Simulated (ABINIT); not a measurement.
# CaS (Oldhamite): G0W0 in ABINIT against the bands in the self-energy

How does the gap of CaS (Oldhamite) converge in the bands in the self-energy?

Method: LDA and many-body steps on it, plane waves, in ABINIT 10.8.3.

The database entry behind the starting cell differs from later determinations by our own check (0.1 to 0.3 % short, probably kX units), so it need not match the best structure at ambient conditions.

## (1) Set-up

The structure is cubic, space group Fm-3m (No. 225). Conventional cell: a = 5.686 Å, b = 5.686 Å, c = 5.686 Å, α = 90.00°, β = 90.00°, γ = 90.00°. Nearest to Ca lie 6 S at 2.84 Å. Nearest to S lie 6 Ca at 2.84 Å. Farther neighbours and most contacts between anions are not listed.

The cell and positions come from the Crystallography Open Database and are kept as given unless a step says otherwise.

## (2) Screening, 4×4×4 mesh, 112 bands, screening to 176.9 eV

This step: ABINIT 10.8.3; RPA screening on LDA, plane waves, norm-conserving pseudopotentials.

The RPA dielectric matrix is built and inverted for each q.

run.abi

```
acell 3*1.0 Angstrom
rprim 
  -0.000000000000 2.843000000000 2.843000000000
  2.843000000000 -0.000000000000 2.843000000000
  2.843000000000 2.843000000000 -0.000000000000
ntypat 2
znucl 20 16
natom 2
typat 1 2
xred 
  0.000000000000 0.000000000000 0.000000000000
  0.500000000000 0.500000000000 0.500000000000
pp_dirpath "pseudos"
pseudos "Ca.upf, S.upf"
ecut 30
ngkpt 4 4 4
nshiftk 1
shiftk 0 0 0
kptopt 1
chksymbreak 0
istwfk *1
occopt 1
irdwfk 1
optdriver 3
nband 112
ecuteps 6.5
inclvkb 2
awtr 1
symchi 1
indata_prefix "in"
outdata_prefix "out"
tmpdata_prefix "tmp"
```

Started as:

```sh
> OMP_NUM_THREADS=1 mpirun -n 4 abinit run.abi > log
```

Output:

```text
.Version 10.8.3 of ABINIT. v10.8.2 released Aug 2026.

 Symmetries : space group Fm -3 m (#225); Bravais cF (face-center cubic)
[... echo of the input left out ...]
== DATASET  1 ==================================================================
-   mpi_nproc: 4, omp_nthreads: 1 (-1 if OMP is not activated)

--- !DatasetInfo
iteration_state: {dtset: 1, }
dimensions: {natom: 2, nkpt: 8, mband: 112, nsppol: 1, nspinor: 1, nspden: 1, mpw: 2468, }
cutoff_energies: {ecut:  30.0, pawecutdg:  -1.0, }
electrons: {nelect:   1.60000000E+01, charge:   0.00000000E+00, occopt:   1.00000000E+00, tsmear:   1.00000000E-02, }

 SCREENING: Calculation of the susceptibility and dielectric matrices

 Based on a program developped by R.W. Godby, V. Olevano, G. Onida, and L. Reining.
 Incorporated in ABINIT by V. Olevano, G.-M. Rignanese, and M. Torrent.
.Using double precision arithmetic ; gwpc =  8

[... cell and pseudopotentials left out ...]
--------------------------------------------------------------------------------

 ==== K-mesh for the wavefunctions ====
 Number of points in the irreducible wedge :     8
[... list of points left out ...]
 Together with 48 symmetry operations and time-reversal symmetry
 yields    64 points in the full Brillouin Zone.

 ==== Q-mesh for the screening function ====
 Number of points in the irreducible wedge :     8
[... list of points left out ...]
 Together with 48 symmetry operations and time-reversal symmetry
 yields    64 points in the full Brillouin Zone.

 setmesh: FFT mesh size selected  =    27x   27x   27
          total number of points  =        19683

 vcoul_init : cutoff-mode = AUXILIARY_FUNCTION
 q-points for optical limit:   1
     1)      0.000010    0.000020    0.000030

- screening: taking advantage of time-reversal symmetry
- Maximum band index for partially occupied states nbvw = 8
- Remaining bands to be divided among processors   nbcw = 104
- Number of bands treated by each node ~26

 Number of electrons calculated from density =   16.0000; Expected =   16.0000
 average of density, n =  0.051590
 r_s =    1.6664
 omega_plasma =   21.9097 [eV]

 calculating chi0 at frequencies [eV] :
  1    0.000000E+00    0.000000E+00
  2    0.000000E+00    2.190973E+01

--------------------------------------------------------------------------------
  q-point number  1        q = ( 0.000000, 0.000000, 0.000000) [r.l.u.]
--------------------------------------------------------------------------------
[... chi0 elements left out ...]
 For q-point:  0.000010 0.000020 0.000030
  dielectric constant =   5.4433
  dielectric constant without local fields =   6.3438

  Average fulfillment of the sum rule on Im[epsilon] for q-point    1 :     74.31  [%]
[... wings left out ...]
  q-point number  2        q = ( 0.250000, 0.000000, 0.000000) [r.l.u.]
--------------------------------------------------------------------------------
[... chi0 elements left out ...]
  Average fulfillment of the sum rule on Im[epsilon] for q-point    2 :     80.22  [%]

 [... 6 further q-points ...]
```

Run time: 66 s. Hardware: 4 MPI ranks of Arm Neoverse N1, shared host; peak memory 0.69 GiB; 4.1 min of CPU time.

Numbers from this step:

```yaml
eps_infinity_with_local_fields_on_this_mesh_along_the_program_s_q_direction: 5.443
the_same_without_local_fields: 6.344
plasma_frequency: 21.91 eV
plane_waves_in_the_screening_matrix: 259
```

Local fields lower ε∞ by 14 %. On a Γ-centred mesh this coarse the value itself is usually too large, while a short band sum pulls it down.

## (3) 16 bands

This step: G0W0 on LDA, plane waves, norm-conserving pseudopotentials.

Edit run.abi of step 2 so:

```diff
@@ -23,8 +23,17 @@
 irdwfk 1
-optdriver 3
-nband 112
+optdriver 4
+nband 16
+gwcalctyp 0
+ecutsigx 30
+symsigma 1
+nkptgw 2
+kptgw 
+  0.0000000000 0.0000000000 0.0000000000
+  0.5000000000 0.5000000000 0.0000000000
+bdgw 
+  6 12
+  7 10
 ecuteps 6.5
-inclvkb 2
-awtr 1
-symchi 1
+irdscr 1
+ppmodel 1
 indata_prefix "in"
```

Output:

```text
.Version 10.8.3 of ABINIT. v10.8.2 released Aug 2026.

 Symmetries : space group Fm -3 m (#225); Bravais cF (face-center cubic)
[... echo of the input left out ...]
== DATASET  1 ==================================================================
-   mpi_nproc: 4, omp_nthreads: 1 (-1 if OMP is not activated)

--- !DatasetInfo
iteration_state: {dtset: 1, }
dimensions: {natom: 2, nkpt: 8, mband: 16, nsppol: 1, nspinor: 1, nspden: 1, mpw: 2468, }
cutoff_energies: {ecut:  30.0, pawecutdg:  -1.0, }
electrons: {nelect:   1.60000000E+01, charge:   0.00000000E+00, occopt:   1.00000000E+00, tsmear:   1.00000000E-02, }

 SIGMA: Calculation of the GW corrections

 Based on a program developped by R.W. Godby, V. Olevano, G. Onida, and L. Reining.
 Incorporated in ABINIT by V. Olevano, G.-M. Rignanese, and M. Torrent.
.Using double precision arithmetic ; gwpc =  8

[... cell and pseudopotentials left out ...]
--------------------------------------------------------------------------------

 ==== K-mesh for the wavefunctions ====
 Number of points in the irreducible wedge :     8
[... list of points left out ...]
 Together with 48 symmetry operations and time-reversal symmetry
 yields    64 points in the full Brillouin Zone.

 ==== Q-mesh for screening function ====
 Number of points in the irreducible wedge :     8
[... list of points left out ...]
 Together with 48 symmetry operations and time-reversal symmetry
 yields    64 points in the full Brillouin Zone.

 vcoul_init : cutoff-mode = AUXILIARY_FUNCTION
 q-points for optical limit:   1
     1)      0.000010    0.000020    0.000030
 setmesh: FFT mesh size selected  =    40x   40x   40
          total number of points  =        64000

 Number of electrons calculated from density =   16.0000; Expected =   16.0000
 average of density, n =  0.051590
 r_s =    1.6664
 omega_plasma =   21.9097 [eV]

 === KS Band Gaps ===
  >>>> For spin  1
   Minimum direct gap =   2.9650 [eV], located at k-point      :   0.5000  0.5000  0.0000
   Fundamental gap    =   2.1409 [eV], Top of valence bands at :   0.0000  0.0000  0.0000
                                       Bottom of conduction at :   0.5000  0.5000  0.0000
 SIGMA fundamental parameters:
 PLASMON POLE MODEL  1
 number of plane-waves for SigmaX                 2421
 number of plane-waves for SigmaC and W            259
 number of plane-waves for wavefunctions          2421
 number of bands                                    16
 number of independent spin polarizations            1
 number of spinorial components                      1
 number of k-points in IBZ                           8
 number of q-points in IBZ                           8
 number of symmetry operations                      48
 number of k-points in BZ                           64
 number of q-points in BZ                           64
 number of frequencies for dSigma/dE                 9
 frequency step for dSigma/dE [eV]                0.25
 number of omega for Sigma on real axis              0
 max omega for Sigma on real axis  [eV]           0.00
 zcut for avoiding poles [eV]                     0.10

 EPSILON^-1 parameters (SCR file):
 dimension of the eps^-1 matrix on file            259
 dimension of the eps^-1 matrix used               259
 number of plane-waves for wavefunctions          2421
 number of bands                                   112
 number of q-points in IBZ                           8
 number of frequencies                               2
 number of real frequencies                          1
 number of imag frequencies                          1

 matrix elements of self-energy operator (all in [eV])

 Perturbative Calculation

--- !SelfEnergy_ee
iteration_state: {dtset: 1, }
kpoint     : [   0.000,    0.000,    0.000, ]
spin       : 1
KS_gap     :    3.902
QP_gap     :    5.307
Delta_QP_KS:    1.405
data: !SigmaeeData |
     Band     E0 <VxcDFT>   SigX SigC(E0)      Z dSigC/dE  Sig(E)    E-E0       E
        6   4.004 -13.024 -16.098   3.657   0.804  -0.244 -12.556   0.468   4.472
        7   4.004 -13.024 -16.098   3.657   0.804  -0.244 -12.556   0.468   4.472
        8   4.004 -13.024 -16.098   3.657   0.804  -0.244 -12.556   0.468   4.472
        9   7.906  -9.868  -5.092  -2.538   0.837  -0.195  -7.996   1.873   9.779
       10   7.968 -12.379  -6.169  -2.975   0.827  -0.210  -9.704   2.675  10.643
       11   7.968 -12.379  -6.169  -2.975   0.827  -0.210  -9.704   2.675  10.643
       12   7.968 -12.379  -6.169  -2.975   0.827  -0.210  -9.704   2.675  10.643

--- !SelfEnergy_ee
iteration_state: {dtset: 1, }
kpoint     : [   0.500,    0.500,    0.000, ]
spin       : 1
KS_gap     :    2.965
QP_gap     :    4.726
Delta_QP_KS:    1.761
data: !SigmaeeData |
     Band     E0 <VxcDFT>   SigX SigC(E0)      Z dSigC/dE  Sig(E)    E-E0       E
        7   3.180 -12.597 -15.985   3.733   0.799  -0.251 -12.321   0.277   3.456
        8   3.180 -12.597 -15.985   3.733   0.799  -0.251 -12.321   0.277   3.456
        9   6.144 -10.499  -5.428  -2.625   0.833  -0.200  -8.462   2.037   8.182
       10   9.468 -15.088  -8.111  -3.038   0.819  -0.221 -11.861   3.227  12.695

== END DATASET(S) ==============================================================
================================================================================

 -outvars: echo values of variables after computation  --------
           etotal      0.0000000000E+00
            nband          16
             nkpt           8
          spgroup         225
 [... the other variables as echoed above ...]

 Calculation completed.
```

The job ended after 6.5 s (4 MPI ranks; peak memory 0.53 GiB; 25 s of CPU time).

Numbers from this step:

- G0W0 gap on the points computed: 3.71 eV
- starting gap on the mesh: 2.141 eV
- k of the valence top: 0, 0, 0
- k of the conduction bottom: 0.5, 0.5, 0
- Z at the valence top: 0.804
- Z at the conduction bottom: 0.833
- least direct G0W0 gap on the computed points: 4.726 eV

## (4) 17 bands

Edit run.abi of step 3 so:

```diff
@@ -24,3 +24,3 @@
 optdriver 4
-nband 16
+nband 17
 gwcalctyp 0
```

Output:

```text
.Version 10.8.3 of ABINIT. v10.8.2 released Aug 2026.

 Symmetries : space group Fm -3 m (#225); Bravais cF (face-center cubic)
[... echo of the input left out ...]
== DATASET  1 ==================================================================
-   mpi_nproc: 4, omp_nthreads: 1 (-1 if OMP is not activated)

--- !DatasetInfo
iteration_state: {dtset: 1, }
dimensions: {natom: 2, nkpt: 8, mband: 17, nsppol: 1, nspinor: 1, nspden: 1, mpw: 2468, }
cutoff_energies: {ecut:  30.0, pawecutdg:  -1.0, }
electrons: {nelect:   1.60000000E+01, charge:   0.00000000E+00, occopt:   1.00000000E+00, tsmear:   1.00000000E-02, }

 SIGMA: Calculation of the GW corrections

 Based on a program developped by R.W. Godby, V. Olevano, G. Onida, and L. Reining.
 Incorporated in ABINIT by V. Olevano, G.-M. Rignanese, and M. Torrent.
.Using double precision arithmetic ; gwpc =  8

[... cell and pseudopotentials left out ...]
--------------------------------------------------------------------------------

 ==== K-mesh for the wavefunctions ====
 Number of points in the irreducible wedge :     8
[... list of points left out ...]
 Together with 48 symmetry operations and time-reversal symmetry
 yields    64 points in the full Brillouin Zone.

 ==== Q-mesh for screening function ====
 Number of points in the irreducible wedge :     8
[... list of points left out ...]
 Together with 48 symmetry operations and time-reversal symmetry
 yields    64 points in the full Brillouin Zone.

 vcoul_init : cutoff-mode = AUXILIARY_FUNCTION
 q-points for optical limit:   1
     1)      0.000010    0.000020    0.000030
 setmesh: FFT mesh size selected  =    40x   40x   40
          total number of points  =        64000

 Number of electrons calculated from density =   16.0000; Expected =   16.0000
[...]
number of omega for Sigma on real axis              0
 max omega for Sigma on real axis  [eV]           0.00
 zcut for avoiding poles [eV]                     0.10

 EPSILON^-1 parameters (SCR file):
 dimension of the eps^-1 matrix on file            259
 dimension of the eps^-1 matrix used               259
 number of plane-waves for wavefunctions          2421
 number of bands                                   112
 number of q-points in IBZ                           8
 number of frequencies                               2
 number of real frequencies                          1
 number of imag frequencies                          1

 matrix elements of self-energy operator (all in [eV])

 Perturbative Calculation

--- !SelfEnergy_ee
iteration_state: {dtset: 1, }
kpoint     : [   0.000,    0.000,    0.000, ]
spin       : 1
KS_gap     :    3.902
QP_gap     :    5.305
Delta_QP_KS:    1.403
data: !SigmaeeData |
     Band     E0 <VxcDFT>   SigX SigC(E0)      Z dSigC/dE  Sig(E)    E-E0       E
        6   4.004 -13.024 -16.098   3.500   0.801  -0.249 -12.683   0.341   4.344
        7   4.004 -13.024 -16.098   3.500   0.801  -0.249 -12.683   0.341   4.344
        8   4.004 -13.024 -16.098   3.500   0.801  -0.249 -12.683   0.341   4.344
[...]
--- !SelfEnergy_ee
iteration_state: {dtset: 1, }
kpoint     : [   0.500,    0.500,    0.000, ]
spin       : 1
KS_gap     :    2.965
QP_gap     :    4.777
Delta_QP_KS:    1.812
data: !SigmaeeData |
     Band     E0 <VxcDFT>   SigX SigC(E0)      Z dSigC/dE  Sig(E)    E-E0       E
[...]
9   6.144 -10.499  -5.428  -2.708   0.831  -0.203  -8.535   1.964   8.108
       10   9.468 -15.088  -8.111  -3.126   0.817  -0.224 -11.941   3.147  12.615

== END DATASET(S) ==============================================================
================================================================================

 -outvars: echo values of variables after computation  --------
           etotal      0.0000000000E+00
            nband          17
             nkpt           8
          spgroup         225
 [... the other variables as echoed above ...]

 Calculation completed.
```

It took 7.3 s on 4 MPI ranks; peak memory 0.53 GiB.

This step gave:

| Item | Value |
| --- | --- |
| G0W0 gap on the points computed | 3.764 eV |
| starting gap on the mesh | 2.141 eV |
| k of the valence top | 0, 0, 0 |
| k of the conduction bottom | 0.5, 0.5, 0 |
| Z at the valence top | 0.801 |
| Z at the conduction bottom | 0.831 |
| least direct G0W0 gap on the computed points | 4.777 eV |

[end of part 1 of 2]

[Paths, hosts, dates, memory and timing lines, banners, echoed tables and standing remarks are left out of the program output.]

[Logs are printed without paths, hosts, clocks, repeated set-up lines and the standing remarks that a program may print on its own settings, such as how far it seeks lower states.]

[Runs of the session that timed out or met a known fault of the program may be left out.]

[Hosts, paths, dates, database ids (printed as entryN), source tags and the programs' standing remarks are cut or masked in the printed files.]

[G0W0 gaps are taken among the corrected bands and points alone; a level outside them can change the order at an edge.]

[Where the unnamed code stands beside ABINIT at settings called matched, ABINIT's density can come from a denser mesh and the files from another edition; pairs whose starting gaps differed by over 0.03 eV were left out, so agreement reads better than it is.]
